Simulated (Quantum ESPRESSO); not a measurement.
**SrO (Fm-3m): modes at Γ and the response to a field**

Aim: the zone-centre modes of SrO (Fm-3m).

Method: DFT LDA, scalar-relativistic, plane waves, PseudoDojo norm-conserving pseudopotentials, in Quantum ESPRESSO 7.5.

The database entry behind the starting cell differs from later determinations by our own check (about 0.5 % short), so it need not match the best structure at ambient conditions.

## Step 1: Set-up

Symmetry: Fm-3m, No. 225, cubic system. The conventional cell has a = 5.133 Å, b = 5.133 Å, c = 5.133 Å, α = 90.00°, β = 90.00°, γ = 90.00°. Nearest to Sr lie 6 O at 2.57 Å. Nearest to O lie 6 Sr at 2.57 Å. Farther neighbours and most contacts between anions are not listed.

## Step 2: A first look

A cheap run with smearing and empty bands tells whether the crystal has a gap, which decides between fixed occupations and smearing later on.

Input file probe.in:

```
&control
   calculation = 'scf'
   prefix = 'x'
   outdir = './tmp'
   pseudo_dir = './pseudo'
   tprnfor = .true.
   tstress = .true.
   verbosity = 'high'
/
&system
   ibrav = 0
   nat = 2
   ntyp = 2
   ecutwfc = 92.0
   occupations = 'smearing'
   smearing = 'gaussian'
   degauss = 0.01
/
&electrons
   conv_thr = 1.0d-07
   mixing_beta = 0.7
   electron_maxstep = 100
/
ATOMIC_SPECIES
 Sr     87.6200  Sr.upf
 O      15.9990  O.upf
CELL_PARAMETERS angstrom
    -2.566300000    0.000000000    2.566300000
     0.000000000    2.566300000    2.566300000
    -2.566300000    2.566300000    0.000000000
ATOMIC_POSITIONS crystal
 Sr     0.500000000   0.500000000   0.500000000
 O      0.000000000   0.000000000   0.000000000
K_POINTS automatic
 6 6 6 0 0 0
```

Run with:

```
OMP_NUM_THREADS=1 mpirun -n 4 pw.x -nk 4 -in probe.in > probe.out
```

Log:

```text
[banners, grids, parts of the stress and lines that vanish by symmetry left out]
Program PWSCF v.7.5
     Message from routine setup:
     using ibrav=0 with symmetry is DISCOURAGED, use correct ibrav instead
[...]
kinetic-energy cutoff     =      92.0000  Ry
     charge density cutoff     =     368.0000  Ry
     scf convergence threshold =      1.0E-07
[...]
Exchange-correlation= SLA  PW   NOGX NOGC
                           (   1   4   0   0   0   0   0)
[...]
48 Sym. Ops., with inversion, found
[...]
(     0          1          0      )
                  (     0          0          1      )
[...]
(  0.0000000  1.0000000  0.0000000 )
                  ( -0.0000000 -0.0000000  1.0000000 )
[...]
(     1          0         -1      )
                  (     0          0         -1      )
[...]
( -0.0000000 -1.0000000 -0.0000000 )
[...]
(     0          1         -1      )
                  (     0          1          0      )
[...]
( -1.0000000  0.0000000  0.0000000 )
                  (  0.0000000  1.0000000 -0.0000000 )
[...]
number of k points=    16  Gaussian smearing, width (Ry)=  0.0100
[...]
End of self-consistent calculation
[...]
the Fermi energy is     8.9046 ev
!    total energy              =    -101.81953948 Ry
[...]
convergence has been achieved in   9 iterations
[...]
atom    1 type  1   force =    -0.00000000    0.00000000    0.00000000
     atom    2 type  2   force =     0.00000000   -0.00000000   -0.00000000
[...]
Total force =     0.000000     Total SCF correction =     0.000000
[...]
total   stress  (Ry/bohr**3)                   (kbar)     P=      -40.14
[...]
XML data file, charge density, pseudopotentials, collected wavefunctions

   JOB DONE.
```

It took 4.4 s on 4 MPI ranks of Arm Neoverse V1, shared host.

Read from the output:

* volume per atom: 16.90 Å³
* pressure: -4.014 GPa
* gap on the k-mesh: 3.163 eV

A gap of 3.2 eV opens on this mesh, so the crystal is taken as an insulator; the start stands at -4.0 GPa.

## Step 3: Relaxation

The relaxation runs at a cutoff a fifth above that of the response, since stress converges more slowly with the basis than frequencies do. Forces and stress are brought to rest with tight thresholds.

Input file relax.in:

```
&control
   calculation = 'vc-relax'
   prefix = 'x'
   outdir = './tmp'
   pseudo_dir = './pseudo'
   tprnfor = .true.
   tstress = .true.
   forc_conv_thr = 2.0d-05
   etot_conv_thr = 1.0d-07
   nstep = 40
/
&system
   ibrav = 0
   nat = 2
   ntyp = 2
   ecutwfc = 110
   occupations = 'fixed'
   nbnd = 10
/
&electrons
   conv_thr = 1.0d-11
   mixing_beta = 0.7
   electron_maxstep = 100
/
&ions
/
&cell
   press_conv_thr = 0.2
/
ATOMIC_SPECIES
 Sr     87.6200  Sr.upf
 O      15.9990  O.upf
CELL_PARAMETERS angstrom
    -2.566300000    0.000000000    2.566300000
     0.000000000    2.566300000    2.566300000
    -2.566300000    2.566300000    0.000000000
ATOMIC_POSITIONS crystal
 Sr     0.500000000   0.500000000   0.500000000
 O      0.000000000   0.000000000   0.000000000
K_POINTS automatic
 8 8 8 0 0 0
```

Run with:

```
OMP_NUM_THREADS=1 mpirun -n 4 pw.x -nk 4 -in relax.in > relax.out
```

Log:

```text
[banners, grids, parts of the stress and lines that vanish by symmetry left out]
[banner, memory and clock lines left out]
Program PWSCF v.7.5

[...]
kinetic-energy cutoff     =     110.0000  Ry
     charge density cutoff     =     440.0000  Ry
     scf convergence threshold =      1.0E-11
[...]
energy convergence thresh.=      1.0E-07
     force convergence thresh. =      2.0E-05
     press convergence thresh. =      2.0E-01
     Exchange-correlation= SLA  PW   NOGX NOGC
                           (   1   4   0   0   0   0   0)
[...]
48 Sym. Ops., with inversion, found
[...]
number of k points=    29
[...]
End of self-consistent calculation
[...]
highest occupied, lowest unoccupied level (ev):     7.6744   10.8375
!    total energy              =    -101.81955841 Ry
[...]
convergence has been achieved in  14 iterations
[...]
atom    1 type  1   force =    -0.00000000   -0.00000000   -0.00000000
     atom    2 type  2   force =    -0.00000000   -0.00000000   -0.00000000
     Total force =     0.000000     Total SCF correction =     0.000000
[...]
total   stress  (Ry/bohr**3)                   (kbar)     P=      -40.14
[...]
number of bfgs steps    =   0
[...]
CELL_PARAMETERS (angstrom)
[...]
ATOMIC_POSITIONS (crystal)
Sr               0.5000000000        0.5000000000        0.5000000000
O                0.0000000000       -0.0000000000        0.0000000000
[...]
New effective cutoffs (rho, wfc):  445.86  111.49
[...]
End of self-consistent calculation
[...]
highest occupied, lowest unoccupied level (ev):     7.9057   11.0544
!    total energy              =    -101.82053686 Ry
[...]
convergence has been achieved in   8 iterations
[...]
atom    1 type  1   force =     0.00000000    0.00000000    0.00000000
     atom    2 type  2   force =    -0.00000000   -0.00000000   -0.00000000
     Total force =     0.000000     Total SCF correction =     0.000000
[...]
total   stress  (Ry/bohr**3)                   (kbar)     P=      -21.58
[...]
number of bfgs steps    =   1
[...]
CELL_PARAMETERS (angstrom)
[...]
ATOMIC_POSITIONS (crystal)
Sr               0.5000000000        0.5000000000        0.5000000000
O                0.0000000000       -0.0000000000        0.0000000000
[...]
New effective cutoffs (rho, wfc):  452.85  113.24
[...]
End of self-consistent calculation
[...]
highest occupied, lowest unoccupied level (ev):     8.1754   11.3052
!    total energy              =    -101.82089276 Ry
[...]
convergence has been achieved in  11 iterations
[...]
atom    1 type  1   force =     0.00000000    0.00000000    0.00000000
     atom    2 type  2   force =     0.00000000    0.00000000    0.00000000
     Total force =     0.000000     Total SCF correction =     0.000000
[...]
total   stress  (Ry/bohr**3)                   (kbar)     P=        1.80
[...]
number of bfgs steps    =   2
[...]
CELL_PARAMETERS (angstrom)
[...]
ATOMIC_POSITIONS (crystal)
[...]
New effective cutoffs (rho, wfc):  452.32  113.11
[...]
End of self-consistent calculation
[...]
highest occupied, lowest unoccupied level (ev):     8.1546   11.2860
!    total energy              =    -101.82089503 Ry
[...]
convergence has been achieved in   6 iterations
[...]
atom    1 type  1   force =    -0.00000000   -0.00000000    0.00000000
     atom    2 type  2   force =     0.00000000    0.00000000   -0.00000000
     Total force =     0.000000     Total SCF correction =     0.000000
[...]
total   stress  (Ry/bohr**3)                   (kbar)     P=       -0.07
[...]
number of bfgs steps    =   3
[...]
small trust_radius: resetting bfgs history
[...]
CELL_PARAMETERS (angstrom)
[...]
ATOMIC_POSITIONS (crystal)
[...]
New effective cutoffs (rho, wfc):  452.33  113.11
[...]
End of self-consistent calculation
[...]
highest occupied, lowest unoccupied level (ev):     8.1550   11.2864
!    total energy              =    -101.82089504 Ry
[...]
convergence has been achieved in   4 iterations
[...]
atom    1 type  1   force =     0.00000000    0.00000000    0.00000000
     atom    2 type  2   force =    -0.00000000    0.00000000    0.00000000
     Total force =     0.000000     Total SCF correction =     0.000000
[...]
total   stress  (Ry/bohr**3)                   (kbar)     P=       -0.03
[...]
bfgs converged in   5 scf cycles and   4 bfgs steps
[...]
End of BFGS Geometry Optimization
     Final enthalpy           =    -101.8208950357 Ry
     File ./tmp/x.bfgs deleted, as requested
[...]
CELL_PARAMETERS (angstrom)
[...]
ATOMIC_POSITIONS (crystal)
Sr               0.5000000000        0.5000000000        0.5000000000
O               -0.0000000000       -0.0000000000        0.0000000000
[...]
Final scf calculation at the relaxed structure.
[...]
kinetic-energy cutoff     =     110.0000  Ry
     charge density cutoff     =     440.0000  Ry
     scf convergence threshold =      1.0E-13
[...]
press convergence thresh. =      2.0E-01
     Exchange-correlation= SLA  PW   NOGX NOGC
                           (   1   4   0   0   0   0   0)
[...]
48 Sym. Ops., with inversion, found
[...]
number of k points=    29
[...]
c_bands:  1 eigenvalues not converged
     c_bands:  1 eigenvalues not converged
[...]
End of self-consistent calculation
[...]
highest occupied, lowest unoccupied level (ev):     8.1550   11.2864
!    total energy              =    -101.82089166 Ry
[...]
convergence has been achieved in  17 iterations
[...]
atom    1 type  1   force =     0.00000000   -0.00000000    0.00000000
     atom    2 type  2   force =     0.00000000   -0.00000000   -0.00000000
     Total force =     0.000000     Total SCF correction =     0.000000
[...]
total   stress  (Ry/bohr**3)                   (kbar)     P=       -0.02
[...]
XML data file, charge density, pseudopotentials, collected wavefunctions
```

Run time: 43 s. Hardware: 4 MPI ranks.

Step by step:

| step | energy less that of the first step (eV) | largest force (eV/Å) | pressure (GPa) | volume (Å³) |
| --- | --- | --- | --- | --- |
| 1 | 0.0000 | 0.0000 | -4.01 | 33.80 |
| 2 | -0.0133 | 0.0000 | -2.16 | 33.12 |
| 3 | -0.0182 | 0.0000 | 0.18 | 32.35 |
| 4 | -0.0182 | 0.0000 | -0.01 | 32.41 |
| 5 | -0.0182 | 0.0000 | 0.00 | 32.41 |
| 6 | -0.0181 | 0.0000 | 0.00 | 32.41 |

| conventional cell, symmetrised | before | after | change |
| --- | --- | --- | --- |
| a (Å) | 5.133 | 5.061 | -1.4 % |
| b (Å) | 5.133 | 5.061 | -1.4 % |
| c (Å) | 5.133 | 5.061 | -1.4 % |
| volume (Å³/atom) | 16.90 | 16.20 | -4.1 % |

Final coordinates:

```
Sr O
1.0
    -2.53049    0.00000    2.53049
     0.00000    2.53049    2.53049
    -2.53049    2.53049    0.00000
Sr O
1 1
Direct
  0.50000 0.50000 0.50000
  0.00000 0.00000 0.00000
```

The last row of the table of steps is pw.x's closing run on a basis chosen anew for the final cell, so its energy can jump.

This step gave:

```
volume per atom   : 16.20 Å³
pressure          : -0.002 GPa
gap on the k-mesh : 3.131 eV
```

The volume changes by -4.1 % from the cell with which this run began.

## Step 4: Ground state

The response is built on this ground state, so it is converged far tighter than an energy would need. With a gap, occupations are fixed, which also allows the response to an electric field.

Input file scf.in:

```
&control
   calculation = 'scf'
   prefix = 'x'
   outdir = './tmp'
   pseudo_dir = './pseudo'
   tprnfor = .true.
   tstress = .true.
/
&system
   ibrav = 0
   nat = 2
   ntyp = 2
   ecutwfc = 92.0
   occupations = 'fixed'
   nbnd = 10
/
&electrons
   conv_thr = 1.0d-12
   mixing_beta = 0.7
   electron_maxstep = 100
/
ATOMIC_SPECIES
 Sr     87.6200  Sr.upf
 O      15.9990  O.upf
CELL_PARAMETERS angstrom
    -2.530490562    0.000000000    2.530490562
     0.000000000    2.530490562    2.530490562
    -2.530490562    2.530490562    0.000000000
ATOMIC_POSITIONS crystal
 Sr     0.500000000   0.500000000   0.500000000
 O      0.000000000   0.000000000   0.000000000
K_POINTS automatic
 8 8 8 0 0 0
```

Run with:

```
OMP_NUM_THREADS=1 mpirun -n 4 pw.x -nk 4 -in scf.in > scf.out
```

Log:

```text
[banners, grids, parts of the stress and lines that vanish by symmetry left out]
[banner, memory and clock lines left out]
Program PWSCF v.7.5

[...]
kinetic-energy cutoff     =      92.0000  Ry
     charge density cutoff     =     368.0000  Ry
     scf convergence threshold =      1.0E-12
[...]
Exchange-correlation= SLA  PW   NOGX NOGC
                           (   1   4   0   0   0   0   0)
[...]
48 Sym. Ops., with inversion, found
[...]
number of k points=    29
[...]
End of self-consistent calculation
[...]
highest occupied, lowest unoccupied level (ev):     8.1550   11.2864
!    total energy              =    -101.82088143 Ry
[...]
convergence has been achieved in  15 iterations
[...]
atom    1 type  1   force =    -0.00000000   -0.00000000    0.00000000
     atom    2 type  2   force =    -0.00000000   -0.00000000    0.00000000
     Total force =     0.000000     Total SCF correction =     0.000000
[...]
total   stress  (Ry/bohr**3)                   (kbar)     P=        0.02
[...]
XML data file, charge density, pseudopotentials, collected wavefunctions
```

The job ended after 10 s (4 MPI ranks; 39 s of CPU time).

Numbers from this step:

- pressure: 0.002 GPa

The cell stands at 0.002 GPa, close enough for phonons.

[end of part 1 of 2]

[Host names and launcher messages were left out of these logs when they were recorded.]

[Logs are printed without paths, hosts, clocks, repeated set-up lines and the standing remarks that a program may print on its own settings, such as how far it seeks lower states.]

[Hosts, paths, dates, database ids (printed as entryN), source tags and the programs' standing remarks are cut or masked in the printed files.]
